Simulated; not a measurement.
# Li3VO4 (Pmn2_1): C_O, q = 0, part 2 of 2

One charge state (0) of a substitutional impurity in Li3VO4 (Pmn2_1), run in a cell of 64 host atoms with 1 O taken out and 1 C put in.

Plane-wave PAW DFT, PBEsol; relaxation and single points of a defect supercell.

So far: Starting point; Geometry, PBEsol.

### 3. Levels and charges at this geometry

Level of this step: plane-wave PAW DFT, PBEsol; single point of a neutral defect supercell on the structure relaxed with PBEsol.

This run also reports how far each state near the gap is spread.

The input, q0.point/input.yaml:

```yaml
crystal:
  checkpoint: "../q0.relax_smeared.run"
  host: checkpoint
basis:
  ecutwfc: 420
  xc_grid: 2
hamiltonian:
  xc: pbesol
kpoints:
  mp_grid: { grid: [1, 1, 1] }
scf:
  occupations: { method: fermi_dirac, width: 0.01 }
  max_iter: 80
output:
  forces: true
  eigenvalues: true
  charged_corrections:
    epsilon: [3.25, 3.13, 3.33]
    static_epsilon: [6.65, 6.29, 7.7]
    defect_position: [0.645462, 0.66861, 0.702971]
  eigenstates: { localisation: true }
  populations: true
  band_densities: [{ bands: [v1, v1] }, { bands: [c1, c1] }]
  write_density: true
  write_potential: true
  volumetric_format: npy
checkpoint:
  read: "../q0.relax_smeared.run"
  write: "../q0.point.run"
  compress: false
  write_wavefunctions: false
  write_every: 100000
```

Launch:

```
$ dft run input.yaml --threads 2 --pin off --max-ram 3768MiB --backend cpu --events-out ev --progress --plain --runs-dir out
```

Numbers of over 12 decimals in the logs are rounded to 6 here.

The program printed:

```text
[...]
crystal.checkpoint: the structure is that of <dir>, a `relax` run, at its step 7: its result, under pbesol at a charge of 0 e; 64 atoms read, 0 with a starting moment; crystal.structure_sha256 for this input is
[...]
Crystal: 64 atoms, lattice volume = 670.475 Å³
Basis set: ecut = 420 eV, 13091 PW (Γ), exchange–correlation on 144×144×144 points (8 copies of the dense FFT grid, shifted against one another)
Bands: 247, of which v1, the nominal top of the filled ones, is band 183 counted from 1 (182 counted from 0)
Symmetry: 1 space group operations
[...]
k-points: 1
[...]
Stability of the state it starts from, as read at its close in the unpolarized treatment: not read negative (Ritz values of 1 − χ₀K, real part plus size of imaginary part, from 1.1 to 1.2, by its mixing steps under no symmetry)
[...]
SCF iter   1: F=—  HF=-45652.067622 eV  |F-HF|=—  |Δ(HF+E_count)|=         —  Δρ=3.29e-6  dr2=8.77e-8  ethr=7.58e-11  ⟨swp⟩=3.0  Hψ=595  notcnv=0
[...]
SCF iter   3: F=-45652.067622 eV  HF=-45652.067622 eV  |F-HF|=4.17e-8  |Δ(HF+E_count)|=   3.54e-8  Δρ=3.45e-6  dr2=8.98e-8  ethr=2.40e-11  ⟨swp⟩=4.0  Hψ=1090  notcnv=0
SCF 1 converged in 3 iterations: F = -45652.067622 eV  dr2 = 8.98e-8
[...]
SCF converged after 3 iterations
Free energy (F): -45652.067622 eV
[...]
Internal energy: -45652.040699 eV  (E = F + TS)
E sigma→0 (E₀):  -45652.054161 eV
Entropy (-TS):   -0.026923 eV (-0.421 meV/atom)
Fermi energy:    4.890961 eV
[...]
--- Forces (eV/Å), atoms counted from 1 ---
  atom   1  Li    -0.00310165    -0.00322253     0.00036458
  atom   2  Li     0.00162948     0.00034978     0.00004508
  [... 7 atoms left out ...]
  atom  10  Li    -0.00003727    -0.00087732     0.00224382
  [... 2 atoms left out ...]
  atom  13  Li     0.00254183     0.00010455    -0.00301558
  [... 2 atoms left out ...]
  atom  16  Li     0.00060285    -0.00160873    -0.00232535
  [... 7 atoms left out ...]
  atom  24  Li    -0.00623026    -0.00709060     0.00385919
  [... 7 atoms left out ...]
  atom  32  V      0.00181387     0.00052617     0.00560364
  [... 14 atoms left out ...]
  atom  47  O     -0.00343274     0.00256301    -0.00232941
  [... 4 atoms left out ...]
  atom  52  C      0.00427360     0.01052761     0.00133464
  [... 3 atoms left out ...]
  atom  56  O     -0.00556352    -0.00236581    -0.00343398
  [... 4 atoms left out ...]
  atom  61  O     -0.00556148     0.00184012     0.00089298
  [... 2 atoms left out ...]
  atom  64  O     -0.00065329     0.00058473    -0.00091153
  max |Σ_I F_I| component: 7.75e-5 eV/Å
--- Band table (eV) ---
[...]
--- Löwdin populations: 64 sites ---
  site symbol       q [e]
     0     Li      2.2633
     1     Li      2.2611
  [... 7 atoms left out ...]
     9     Li      2.2842
  [... 2 atoms left out ...]
    12     Li      2.2633
  [... 2 atoms left out ...]
    15     Li      2.2762
  [... 7 atoms left out ...]
    23     Li      2.2829
  [... 7 atoms left out ...]
    31      V     11.8183
  [... 14 atoms left out ...]
    46      O      6.8260
  [... 4 atoms left out ...]
    51      C      4.6725
  [... 3 atoms left out ...]
    55      O      6.8261
  [... 4 atoms left out ...]
    60      O      6.7984
  [... 2 atoms left out ...]
    63      O      6.8008
  spilling = 0.006142 (of n_electrons = 366.000000)
--- Band densities, each state counted as filled ---
  window                                       electrons  max residual (eV)  cut levels
  bands: [v1, v1]                               2.000000             1.2e-9           0
  bands: [c1, c1]                               2.000000             6.0e-9           0
```

Run time: 9.3 s. Hardware: 2 threads of Arm Neoverse V1, shared host; peak memory 0.88 GiB.

The column dr2 measures how far the density is from self-consistency, as an energy; F and HF (Harris–Foulkes) agree once it is small.

States next to the filling edge at the first k-point, on the run's own zero (eigenstates.tsv). The participation number counts the atoms that a state is spread over, of 64; bands count from 0.

```
spin  band  energy (eV)  occupation  participation  largest share on  share
both   178        2.958        2.00           23.0               O47   0.07
both   179        3.003        2.00           26.2               O60   0.07
both   180        3.009        2.00           30.4               O47   0.07
both   181        4.168        2.00            2.7               C52   0.56
both   182        4.887        1.20            3.1               C52   0.54
both   183        4.895        0.80            3.2               C52   0.53
both   184        7.154        0.00           11.6               V29   0.17
both   185        7.164        0.00           13.3               V26   0.14
both   186        7.202        0.00            7.7               V29   0.29
both   187        7.216        0.00            8.2               V25   0.28
both   188        7.227        0.00            8.7               V31   0.25
```

Löwdin populations of the atoms near the centre, and their excess over far atoms of the same element, which can also hold differences between inequivalent host sites (the log counts sites from 0):

```
atom  distance from the centre (Å)  electrons  excess
 C52                          0.12      4.672       -
 V32                          1.95     11.818   0.137
Li10                          2.11      2.284   0.023
Li24                          2.14      2.283   0.021
Li16                          2.15      2.276   0.014
 O61                          2.89      6.798  -0.013
Li13                          2.92      2.263   0.002
 O47                          2.93      6.826   0.015
```

Electrostatic potential energy in the bc plane at fractional x = 0.645, through the centre, with atoms of Li and V and O and C within 0.45 Å of it. With pseudopotentials it is smooth inside the atoms' cores, unlike the true potential.

Values in eV, 13 rows by 16 columns, each cell a mean:
```
  0   9   9   7   5   5   1   7   8   9   7  -8 -16   2 -17 -26
  9   9   8   3 -12  -3   8   9   9   9   6  -7  -9   6   8   7
  9   5  -2   4   0   4   7   6   6   7   0   2   8   9  10   9
  1 -10 -15   7   9   7  -4 -18 -14  -8 -30 -18   8  10   9   6
-25 -22   2   9   9   4 -20 -23 -22  -5 -15  -1   9   9   7  -7
-23 -15   5   9   8   6  -8 -18  -4   7   9   9   9   8  -5 -15
  3   6   7   4   3   5 -21 -28   1   9   9   9   8   5 -15  -3
  9   9   5 -16 -15   4 -10 -10   7   9   9   6  -2   1   7   9
  8   8   6  -3   0   8   9   9   9   9   7   3 -10  -2   8   9
 -7   1 -12 -11   8   9   9   8   7  -4 -16   4   6   7   6  -3
-25 -16 -29 -20   8   9   8  -1 -14 -15  -3   8   9   8  -6 -25
-22  -2   4   7   9   9   4 -14 -27 -22   2   9   9   7  -6 -24
 -3   8   9   9   9   5 -18 -12 -10  -2   7   7   6   7  -6 -24
```
Columns run along b (9.6 Å; values clipped at the 3rd and 97th percentile), rows up along c (9.6 Å). Atoms in or near the plane, at fractional coordinates: Li at (0.25, 0.84), Li at (0.75, 0.33), Li at (0.25, 0.41), Li at (0.76, 0.93), V at (0.50, 0.09), V at (0.00, 0.17), V at (0.48, 0.66), O at (0.44, 0.47), O at (0.95, 0.98), O at (0.17, 0.20), C at (0.65, 0.70).

Valence density in the bc plane at fractional x = 0.645, through the centre, with atoms of Li and V and O and C within 0.45 Å of it. It is the smooth field of the valence electrons, not physical close to the nuclei.

Values in e/Å³, 13 rows by 16 columns, each cell a mean:
```
 1  0  0  0  0  0  1  0  0  0  0  1  2  0  3  5
 0  0  0  0  1  0  0  0  0  0  0  1  1  0  0  0
 0  1  1  0  0  0  0  0  0  0  0  0  0  0  0  0
 0  1  2  0  0  0  1  3  2  1  2  1  0  0  0  0
 4  2  0  0  0  0  3 10  4  1  1  1  0  0  0  1
 3  1  0  0  0  0  1  2  1  0  0  0  0  0  1  2
 0  0  0  0  0  0  3  5  1  0  0  0  0  1  2  1
 0  0  0  2  2  0  2  2  0  0  0  0  0  0  0  0
 0  0  0  1  0  0  0  0  0  0  0  0  1  0  0  0
 1  0  2  2  0  0  0  0  0  1  2  1  0  0  0  0
 8  2  5  3  0  0  0  0  1  2  1  0  0  0  1  6
 4  1  1  0  0  0  0  1  5  2  0  0  0  0  1  4
 1  0  0  0  0  1  2  1  1  0  0  0  0  0  1  3
```
Columns run along b (9.6 Å), rows up along c (9.6 Å). Atoms in or near the plane, at fractional coordinates: Li at (0.25, 0.84), Li at (0.75, 0.33), Li at (0.25, 0.41), Li at (0.76, 0.93), V at (0.50, 0.09), V at (0.00, 0.17), V at (0.48, 0.66), O at (0.44, 0.47), O at (0.95, 0.98), O at (0.17, 0.20), C at (0.65, 0.70).

From the caveats of place-levels on the PBEsol run of this state at the zone centre alone, each cut to its opening words:

- charge 0: its only k-point is the zone centre, where a defect's energies can be off by tenths of an eV or more
- charge 0: its displacements don't fall off away from the defect: farther atoms stand 0.015 Å off the host's places

### 4. Summary of results

| Quantity | Value |
| --- | --- |
| charge | 0 |
| total moment | none, the run has no spin polarisation |
| energy over the lowest state of this charge, uncorrected | 0.73 eV |
| energy gained in the first finished relaxation of this state as set up | 1.66 eV, from the randomly displaced start |
| largest displacement from the ideal sites | 0.23 Å |
| neighbours of C52 | V 1.86, Li 2.13, Li 2.14, Li 2.26, O 2.77, Li 2.82, O 2.87 Å |
| move of C52 off its site | 0.12 Å |
| states at the filling edge | filled in part |

In words: At charge 0 the cell relaxes by 1.66 eV from its start (a figure that depends in part on that start) in its first finished relaxation; after the last one (PBEsol) atoms stand up to 0.23 Å from the ideal sites. place-levels (PBEsol) holds charge 0 at 2 μB (lowest) and 0 μB (0.73 eV over the lowest), and puts (0/−1) at 2.95 eV above the valence top, with a gap of 4.12 eV. Another run of this charge, with another spin or start, lies 0.73 eV lower under PBEsol at the zone centre alone, so this is not the ground state. The energy fell by 1.662 eV from the randomly displaced start; against the sites as typed, V32 ends farthest off, by 0.23 Å, once the mean shift is taken out. Under PBEsol at the zone centre alone, some levels at the filling edge are filled in part, under a smearing of 0.01 eV. Fixed occupations did not converge here, and a width of 0.01 eV did. Keep in mind: sampling at the zone centre alone can move energies of charged and open-shell states by tenths of an eV or more in cells of this size; PBEsol makes the gap too small and tends to spread out bound carriers.

[Logs are printed without paths, hosts, clocks, repeated set-up lines and the standing remarks that a program may print on its own settings, such as how far it seeks lower states.]

[Hosts, paths, dates, database ids (printed as entryN), source tags and the programs' standing remarks are cut or masked in the printed files.]

[A defect's name tells the site on which it was built; relaxed atoms can leave that site.]

[For some hosts the program warned that the k-mesh of the response run may be too coarse for force constants and the static dielectric constant; such warnings are not shown here.]
